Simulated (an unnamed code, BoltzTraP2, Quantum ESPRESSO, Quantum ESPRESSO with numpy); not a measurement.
# AlP: band edges in two programs, part 3 of 4

Aim: do two plane-wave programs agree on the gap, masses and deformation potentials of AlP?

Quantum ESPRESSO 7.5 and the unnamed code; DFT LDA, scalar-relativistic, plane waves, GBRV ultrasoft pseudopotentials (the session's first sound run).

So far, gap on the ground-state mesh (eV): step 2 (ground state, Quantum ESPRESSO) 1.43. Also hole density-of-states mass at 300 K (m_e): step 5 (transport from the interpolated bands, Quantum ESPRESSO) 2.27.

The database entry behind the starting cell differs from later determinations by our own check (0.1 to 0.3 % short, probably kX units), so it need not match the best structure at ambient conditions.

**6. Deformation potentials, Quantum ESPRESSO**

Levels of different cells share no zero. Differences between bands need none; single edges are taken against the potential at the nuclei.

This step gave:

```yaml
bulk_modulus: 86.7 GPa
conduction_volume_potential: 3.962 eV, from the electrostatic potential at the nuclei
valence_volume_potential: 2.063 eV, from the electrostatic potential at the nuclei
c11: 129.8 GPa
c12: 64.9 GPa
c44: 61.7 GPa
shear_deformation_potential_b: -1.593 eV (Bir-Pikus, valence band at Γ)
shear_deformation_potential_d: -4.789 eV (Bir-Pikus, valence band at Γ)
u_of_the_x_valleys: 5.305 eV, Herring-Vogt Xi_u of that conduction valley
effective_acoustic_potentials: 5.45, 6.87 eV, electrons and holes, as the scattering model takes them: the volume part, with a shear part where a uniaxial potential or b and d were obtained; below cubic symmetry the r.m.s. over the strain directions that were run, each counted once
volume_deformation_potential_of_the_gap: 1.9 eV, dE_gap/dlnV
pressure_coefficient_of_the_gap: -21.9 meV/GPa
```

Central differences at +-0.01; hydro per unit volume strain; trig: xy = yz = xz; mean over a degenerate set; potential at the nuclei: smooth potential under a Gaussian of 0.2 Å, mean over atoms; neither reference gives absolute potentials. Deformation, by row:

| strain | band | point | kx (Å⁻¹) | ky (Å⁻¹) | kz (Å⁻¹) | dE/d(strain), from the electrostatic potential at the nuclei (eV) | the same from the deepest semicore band (eV) | lowest branch less the mean (eV) | highest branch less the mean (eV) |
| --- | --- | --- | --- | --- | --- | --- | --- | --- | --- |
| hydro | conduction | X | -1.153 | 0 | 0 | 3.962 | - | - | - |
| hydro | valence | Γ | 0 | 0 | 0 | 2.063 | - | 0 | 0 |
| zz | conduction | X | -1.153 | 0 | 0 | 2.192 | - | - | - |
| zz | conduction | X | 0 | 0 | -1.153 | 7.497 | - | - | - |
| zz | valence | Γ | 0 | 0 | 0 | 2.063 | - | -3.186 | 1.593 |
| trig | conduction | X | -1.153 | 0 | 0 | 0.065 | - | - | - |
| trig | valence | Γ | 0 | 0 | 0 | -0.002 | - | -16.59 | 8.295 |

One per cent more volume, by uniform scaling, moves the gap of 1.43 eV by +19 meV.

**7. Zone-centre phonons and dielectric response, Quantum ESPRESSO**

Polar scattering is set by the two dielectric constants and the longitudinal optical modes, which linear response at the zone centre gives.

This step: DFT LDA, scalar-relativistic, plane waves, GBRV ultrasoft pseudopotentials (Quantum ESPRESSO 7.5).

File ph.in:

```
phonons
&inputph
   prefix = 'x'
   outdir = './tmp'
   fildyn = 'g.dyn'
   tr2_ph = 1.0d-16
   epsil = .true.
/
0.000000000 0.000000000 0.000000000
```

File scf.in:

```
&control
   calculation = 'scf'
   prefix = 'x'
   outdir = './tmp'
   pseudo_dir = './pseudo'
   tprnfor = .true.
   tstress = .true.
/
&system
   ibrav = 0
   nat = 2
   ntyp = 2
   ecutwfc = 40.0
   ecutrho = 240.0
   occupations = 'fixed'
   nbnd = 6
/
&electrons
   conv_thr = 1.0d-12
   mixing_beta = 0.7
   electron_maxstep = 100
/
ATOMIC_SPECIES
 Al     26.9815  Al.upf
 P      30.9738  P.upf
CELL_PARAMETERS angstrom
     0.000000000    2.725500000    2.725500000
     2.725500000    0.000000000    2.725500000
     2.725500000    2.725500000    0.000000000
ATOMIC_POSITIONS crystal
 Al     0.000000000   0.000000000   0.000000000
 P      0.250000000   0.250000000   0.250000000
K_POINTS automatic
 8 8 8 0 0 0
```

On the command line:

```console
$ OMP_NUM_THREADS=1 mpirun -n 4 ph.x -nk 4 -in ph.in > ph.out
```

The log of the run:

```text
[banner, memory and clock lines left out]
Program PHONON v.7.5

     ./tmp/x.save/

     IMPORTANT: XC functional enforced from input :
     Exchange-correlation= PZ
                           (   1   1   0   0   0   0   0)
     Any further DFT definition will be discarded
     Please, verify this is what you really want

     G-vector sticks info

     Reading collected, re-writing distributed wavefunctions in ./tmp/

     Number and degeneracy of irreps per q-point
       N         xq(1)         xq(2)         xq(3)   N irreps
       1   0.000000000   0.000000000   0.000000000       2
        3   3

     Calculation of q =    0.0000000   0.0000000   0.0000000

     phonons

     bravais-lattice index     =            0
     lattice parameter (alat)  =       7.2838  a.u.
     unit-cell volume          =     273.2531 (a.u.)^3
     number of atoms/cell      =            2
     number of atomic types    =            2
     kinetic-energy cut-off    =      40.0000  Ry
     charge density cut-off    =     240.0000  Ry
     convergence threshold     =      1.0E-16
     beta                      =       0.7000
     number of iterations used =            4
     Exchange-correlation= PZ
                           (   1   1   0   0   0   0   0)

     celldm(1)=    7.28383  celldm(2)=    0.00000  celldm(3)=    0.00000
     celldm(4)=    0.00000  celldm(5)=    0.00000  celldm(6)=    0.00000

     crystal axes: (cart. coord. in units of alat)
               a(1) = (  0.0000  0.7071  0.7071 )
               a(2) = (  0.7071  0.0000  0.7071 )
               a(3) = (  0.7071  0.7071  0.0000 )

     reciprocal axes: (cart. coord. in units 2 pi/alat)
               b(1) = ( -0.7071  0.7071  0.7071 )
               b(2) = (  0.7071 -0.7071  0.7071 )
               b(3) = (  0.7071  0.7071 -0.7071 )

     Atoms inside the unit cell:

     Cartesian axes

     site n.  atom      mass           positions (alat units)
        1  Al     26.9815   tau(    1) = (    0.00000    0.00000    0.00000  )
        2  P      30.9738   tau(    2) = (    0.35355    0.35355    0.35355  )

     Computing dynamical matrix for
                    q = (   0.0000000   0.0000000   0.0000000 )

     25 Sym.Ops. (with q -> -q+G )

     G cutoff =  322.5311  (  17153 G-vectors)     FFT grid: ( 36, 36, 36)
     G cutoff =  215.0207  (   9377 G-vectors)  smooth grid: ( 30, 30, 30)
     number of k points=    29
                       cart. coord. in units 2pi/alat
        k(    1) = (   0.0000000   0.0000000   0.0000000), wk =   0.0039062
        k(    2) = (   0.0883883   0.0883883  -0.0883883), wk =   0.0312500
        k(    3) = (   0.1767767   0.1767767  -0.1767767), wk =   0.0312500
        k(    4) = (   0.2651650   0.2651650  -0.2651650), wk =   0.0312500
        k(    5) = (  -0.3535534  -0.3535534   0.3535534), wk =   0.0156250
        k(    6) = (   0.1767767   0.0000000   0.0000000), wk =   0.0234375
        k(    7) = (   0.2651650   0.0883883  -0.0883883), wk =   0.0937500
        k(    8) = (   0.3535534   0.1767767  -0.1767767), wk =   0.0937500
        k(    9) = (  -0.2651650  -0.4419417   0.4419417), wk =   0.0937500
        k(   10) = (  -0.1767767  -0.3535534   0.3535534), wk =   0.0937500
        k(   11) = (  -0.0883883  -0.2651650   0.2651650), wk =   0.0937500
        k(   12) = (   0.0000000  -0.1767767   0.1767767), wk =   0.0468750
        k(   13) = (   0.3535534   0.0000000   0.0000000), wk =   0.0234375
        k(   14) = (   0.4419417   0.0883883  -0.0883883), wk =   0.0937500
        k(   15) = (  -0.1767767  -0.5303301   0.5303301), wk =   0.0937500
        k(   16) = (  -0.0883883  -0.4419417   0.4419417), wk =   0.0937500
[...]
k(   22) = (   0.3535534   0.1767767   0.0000000), wk =   0.0937500
        k(   23) = (  -0.2651650  -0.4419417   0.6187184), wk =   0.1875000
        k(   24) = (  -0.1767767  -0.3535534   0.5303301), wk =   0.0937500
        k(   25) = (  -0.1767767  -0.5303301   0.7071068), wk =   0.0937500
        k(   26) = (  -0.0883883  -0.4419417   0.6187184), wk =   0.1875000
        k(   27) = (   0.0000000  -0.3535534   0.5303301), wk =   0.0937500
        k(   28) = (  -0.7071068   0.1767767  -0.0000000), wk =   0.0468750
        k(   29) = (  -0.7071068   0.3535534   0.0000000), wk =   0.0234375

     PseudoPot. # 1 for Al read from file:
     ./pseudo/Al.upf
     Pseudo is Ultrasoft + core correction, Zval =  3.0
     Using radial grid of  893 points,  3 beta functions with:
                l(1) =   0
                l(2) =   1
                l(3) =   2
     Q(r) pseudized with  8 coefficients,  rinner =    0.900   0.900   0.900
                                                       0.900   0.900

     PseudoPot. # 2 for P  read from file:
     ./pseudo/P.upf
     Pseudo is Ultrasoft + core correction, Zval =  5.0
     Using radial grid of  903 points,  6 beta functions with:
                l(1) =   0
                l(2) =   0
                l(3) =   1
                l(4) =   1
                l(5) =   2
                l(6) =   2
     Q(r) pseudized with  8 coefficients,  rinner =    1.300   1.300   1.300
                                                       1.300   1.300

     Mode symmetry, T_d (-43m)  point group:

     Electric field:
     Dielectric constant
     Born effective charges as d Force / d E

     Atomic displacements:
     There are    2 irreducible representations

     Representation     1      3 modes -  To be done

     Representation     2      3 modes -  To be done

     Alpha used in Ewald sum =   2.5000

     Electric Fields Calculation

      thresh= 1.000E-02 alpha_mix =  0.700 |ddv_scf|^2 =  4.212E-07

      thresh= 6.490E-05 alpha_mix =  0.700 |ddv_scf|^2 =  3.310E-08

      thresh= 1.819E-05 alpha_mix =  0.700 |ddv_scf|^2 =  1.923E-10

      thresh= 1.387E-06 alpha_mix =  0.700 |ddv_scf|^2 =  1.034E-12

      thresh= 1.017E-07 alpha_mix =  0.700 |ddv_scf|^2 =  1.745E-14

      thresh= 1.321E-08 alpha_mix =  0.700 |ddv_scf|^2 =  5.219E-17

     End of electric fields calculation

          Dielectric constant in cartesian axis

          (       8.645479848       0.000000000       0.000000000 )
          (       0.000000000       8.645479848       0.000000000 )
          (       0.000000000       0.000000000       8.645479848 )

          Effective charges (d Force / dE) in cartesian axis without acoustic sum rule applied (asr)

           atom    1  Al    Mean Z*:        2.20502
      Ex  (        2.20502        0.00000       -0.00000 )
      Ey  (        0.00000        2.20502       -0.00000 )
      Ez  (       -0.00000       -0.00000        2.20502 )
           atom    2  P     Mean Z*:       -2.25715
      Ex  (       -2.25715        0.00000        0.00000 )
      Ey  (        0.00000       -2.25715        0.00000 )
      Ez  (        0.00000        0.00000       -2.25715 )

          Effective charges Sum: Mean:       -0.05213
             -0.05213        0.00000        0.00000
              0.00000       -0.05213        0.00000
              0.00000        0.00000       -0.05213

          Effective charges (d Force / dE) in cartesian axis with asr applied:
           atom    1  Al    Mean Z*:        2.23109
      E*x (        2.23109       -0.00000       -0.00000 )
      E*y (       -0.00000        2.23109       -0.00000 )
      E*z (       -0.00000       -0.00000        2.23109 )
           atom    2  P     Mean Z*:       -2.23109
      E*x (       -2.23109        0.00000        0.00000 )
      E*y (        0.00000       -2.23109        0.00000 )
      E*z (        0.00000        0.00000       -2.23109 )

     Representation #   1 modes #   1   2   3

     Self-consistent Calculation

      thresh= 1.000E-02 alpha_mix =  0.700 |ddv_scf|^2 =  9.252E-08

      thresh= 3.042E-05 alpha_mix =  0.700 |ddv_scf|^2 =  7.118E-09

      thresh= 8.437E-06 alpha_mix =  0.700 |ddv_scf|^2 =  1.319E-10

      thresh= 1.149E-06 alpha_mix =  0.700 |ddv_scf|^2 =  3.452E-13

      thresh= 5.875E-08 alpha_mix =  0.700 |ddv_scf|^2 =  1.060E-14

      thresh= 1.030E-08 alpha_mix =  0.700 |ddv_scf|^2 =  3.100E-17

     End of self-consistent calculation

     Convergence has been achieved

     Representation #   2 modes #   4   5   6

     Self-consistent Calculation

      thresh= 1.000E-02 alpha_mix =  0.700 |ddv_scf|^2 =  9.928E-09

      thresh= 9.964E-06 alpha_mix =  0.700 |ddv_scf|^2 =  7.632E-10

      thresh= 2.763E-06 alpha_mix =  0.700 |ddv_scf|^2 =  1.830E-11

      thresh= 4.278E-07 alpha_mix =  0.700 |ddv_scf|^2 =  1.799E-13

      thresh= 4.241E-08 alpha_mix =  0.700 |ddv_scf|^2 =  4.493E-15

      thresh= 6.703E-09 alpha_mix =  0.700 |ddv_scf|^2 =  4.138E-17

     End of self-consistent calculation

     Convergence has been achieved

     Number of q in the star =    1
     List of q in the star:
          1   0.000000000   0.000000000   0.000000000

          Dielectric constant in cartesian axis

          (       8.645479848       0.000000000       0.000000000 )
          (       0.000000000       8.645479848       0.000000000 )
          (       0.000000000       0.000000000       8.645479848 )

          Effective charges (d Force / dE) in cartesian axis without acoustic sum rule applied (asr)

           atom    1  Al    Mean Z*:        2.20502
      Ex  (        2.20502        0.00000       -0.00000 )
      Ey  (        0.00000        2.20502       -0.00000 )
      Ez  (       -0.00000       -0.00000        2.20502 )
           atom    2  P     Mean Z*:       -2.25715
      Ex  (       -2.25715        0.00000        0.00000 )
      Ey  (        0.00000       -2.25715        0.00000 )
      Ez  (        0.00000        0.00000       -2.25715 )

          Effective charges Sum: Mean:       -0.05213
             -0.05213        0.00000        0.00000
              0.00000       -0.05213        0.00000
              0.00000        0.00000       -0.05213

          Effective charges (d Force / dE) in cartesian axis with asr applied:
           atom    1  Al    Mean Z*:        2.23109
      E*x (        2.23109       -0.00000       -0.00000 )
      E*y (       -0.00000        2.23109       -0.00000 )
      E*z (       -0.00000       -0.00000        2.23109 )
           atom    2  P     Mean Z*:       -2.23109
      E*x (       -2.23109        0.00000        0.00000 )
      E*y (        0.00000       -2.23109        0.00000 )
      E*z (        0.00000        0.00000       -2.23109 )

     Diagonalizing the dynamical matrix

     q = (    0.000000000   0.000000000   0.000000000 )

 **************************************************************************
     freq (    1) =      -0.278083 [THz] =      -9.275841 [cm-1]
     freq (    2) =      -0.278083 [THz] =      -9.275841 [cm-1]
     freq (    3) =      -0.278083 [THz] =      -9.275841 [cm-1]
     freq (    4) =      13.071692 [THz] =     436.024717 [cm-1]
     freq (    5) =      13.071692 [THz] =     436.024717 [cm-1]
     freq (    6) =      13.071692 [THz] =     436.024717 [cm-1]
 **************************************************************************

     Mode symmetry, T_d (-43m)  point group:

     freq (   1-   3) =         -9.3  [cm-1]   --> T_2  G_15 P_4   I+R
     freq (   4-   6) =        436.0  [cm-1]   --> T_2  G_15 P_4   I+R
```

Numbers from this step:

```
Γ frequencies : -9.28, -9.28, -9.28, 436.0, 436.0, 436.0 cm⁻¹ (negative: imaginary), no sum rule, no LO-TO term
Γ symmetry    : T_2 G_15 P_4 I+R, T_2 G_15 P_4 I+R, T_2 G_15 P_4 I+R, T_2 G_15 P_4 I+R, T_2 G_15 P_4 I+R, T_2 G_15 P_4 I+R
```

ε∞:

```
8.65 0.00 0.00
0.00 8.65 0.00
0.00 0.00 8.65
```

Born charge (rows field, columns displacement), before the sum rule (e), principal values of the symmetric part by kind of site:

| atom | atoms with these values | low | middle | high | mean |
| --- | --- | --- | --- | --- | --- |
| Al1 | 1 | 2.21 | 2.21 | 2.21 | 2.21 |
| P2 | 1 | -2.26 | -2.26 | -2.26 | -2.26 |

In full for Al1:

```
2.21 0.00 0.00
0.00 2.21 0.00
0.00 0.00 2.21
```

Normalised displacements of the dynamical-matrix file; no sum rule. The modes at Γ (shares of kinetic energy by element, %) (negative means imaginary):

| mode | frequency (cm⁻¹) | symmetry | Al % | P % |
| --- | --- | --- | --- | --- |
| 1 | -9.3 | T_2 G_15 P_4 I+R | 47 | 53 |
| 2 | -9.3 | T_2 G_15 P_4 I+R | 47 | 53 |
| 3 | -9.3 | T_2 G_15 P_4 I+R | 47 | 53 |
| 4 | 436.0 | T_2 G_15 P_4 I+R | 53 | 47 |
| 5 | 436.0 | T_2 G_15 P_4 I+R | 53 | 47 |
| 6 | 436.0 | T_2 G_15 P_4 I+R | 53 | 47 |

Displacements in mode 4 (436.0 cm⁻¹), the largest set to 1:
```
Al1 -0.05 -1.00  0.53
P2   0.05  0.87 -0.46
```

The three lowest modes stand at up to 9 cm⁻¹ in size, where pure translations would give zero. The sum of the Born charges reaches 0.05 e in its largest component instead of zero, a small numerical miss.

**8. Modes, infrared intensities and the static constant, Quantum ESPRESSO**

The dynamical matrix is diagonalised with the sum rule, and the modes' dipoles give the ionic part of the static constant.

File dynmat.in:

```
&input
   fildyn = 'g.dyn'
   asr = 'simple'
   fileig = 'dynmat.eig'
   lperm = .true.
/
```

On the command line:

```console
$ dynmat.x -in dynmat.in > dynmat.out
```

The log of the run:

```text
[banner, memory and clock lines left out]
Program DYNMAT v.7.5

     Reading Dynamical Matrix from file g.dyn
     ...Force constants read
     ...epsilon and Z* read
     A direction for q was not specified:TO-LO splitting will be absent

     Polarizability (A^3 units)
     multiply by 0.281810 for Clausius-Mossotti correction
        24.635617    0.000000    0.000000
         0.000000   24.635617    0.000000
         0.000000    0.000000   24.635617

     IR activities are in (D/A)^2/amu units

# mode   [cm-1]    [THz]      IR
    1     -0.00   -0.0000    0.0000
    2     -0.00   -0.0000    0.0000
    3     -0.00   -0.0000    0.0000
    4    436.12   13.0746    7.9640
    5    436.12   13.0746    7.9640
    6    436.12   13.0746    7.9640

Electronic dielectric permittivity tensor (relative, adimensional)
         8.645480    0.000000    0.000000
         0.000000    8.645480    0.000000
         0.000000    0.000000    8.645480

 ... with zone-center polar mode contributions
        10.850959    0.000000    0.000000
         0.000000   10.850959    0.000000
         0.000000    0.000000   10.850959
```

Numbers from this step:

```
frequencies : 0, 0, 0, 436.1, 436.1, 436.1 cm⁻¹
```

Unit eigenvectors of the mass-weighted matrix after the sum rule; no LO-TO term. The modes at Γ (shares of kinetic energy by element, %):

| mode | frequency (cm⁻¹) | symmetry | Al % | P % |
| --- | --- | --- | --- | --- |
| 1 | 0.0 | T_2 G_15 P_4 I+R | 47 | 53 |
| 2 | 0.0 | T_2 G_15 P_4 I+R | 47 | 53 |
| 3 | 0.0 | T_2 G_15 P_4 I+R | 47 | 53 |
| 4 | 436.1 | T_2 G_15 P_4 I+R | 53 | 47 |
| 5 | 436.1 | T_2 G_15 P_4 I+R | 53 | 47 |
| 6 | 436.1 | T_2 G_15 P_4 I+R | 53 | 47 |

Each mode apart, no LO-TO term. Infrared lines, with heights relative to the strongest:

| position (cm⁻¹) | lines merged | label | IR intensity, relative |
| --- | --- | --- | --- |
| 436 | 3 | T_2 G_15 P_4 I+R | 100 |

ε₀ (ions relaxed, fixed cell):

```
10.85  0.00  0.00
 0.00 10.85  0.00
 0.00  0.00 10.85
```

The highest mode in this list at Γ, 436.1 cm⁻¹, has its largest share on Al (53 % of the kinetic energy). The infrared spectrum is led by the line at 436 cm⁻¹ (T_2 G_15 P_4 I+R).

(Part 3 of 4 ends here.)

[Launcher and loader lines and one remark on files are left out of these logs.]

[Logs are printed without paths, hosts, clocks, repeated set-up lines and the standing remarks that a program may print on its own settings, such as how far it seeks lower states.]

[Hosts, paths, dates, database ids (printed as entryN), source tags and the programs' standing remarks are cut or masked in the printed files.]
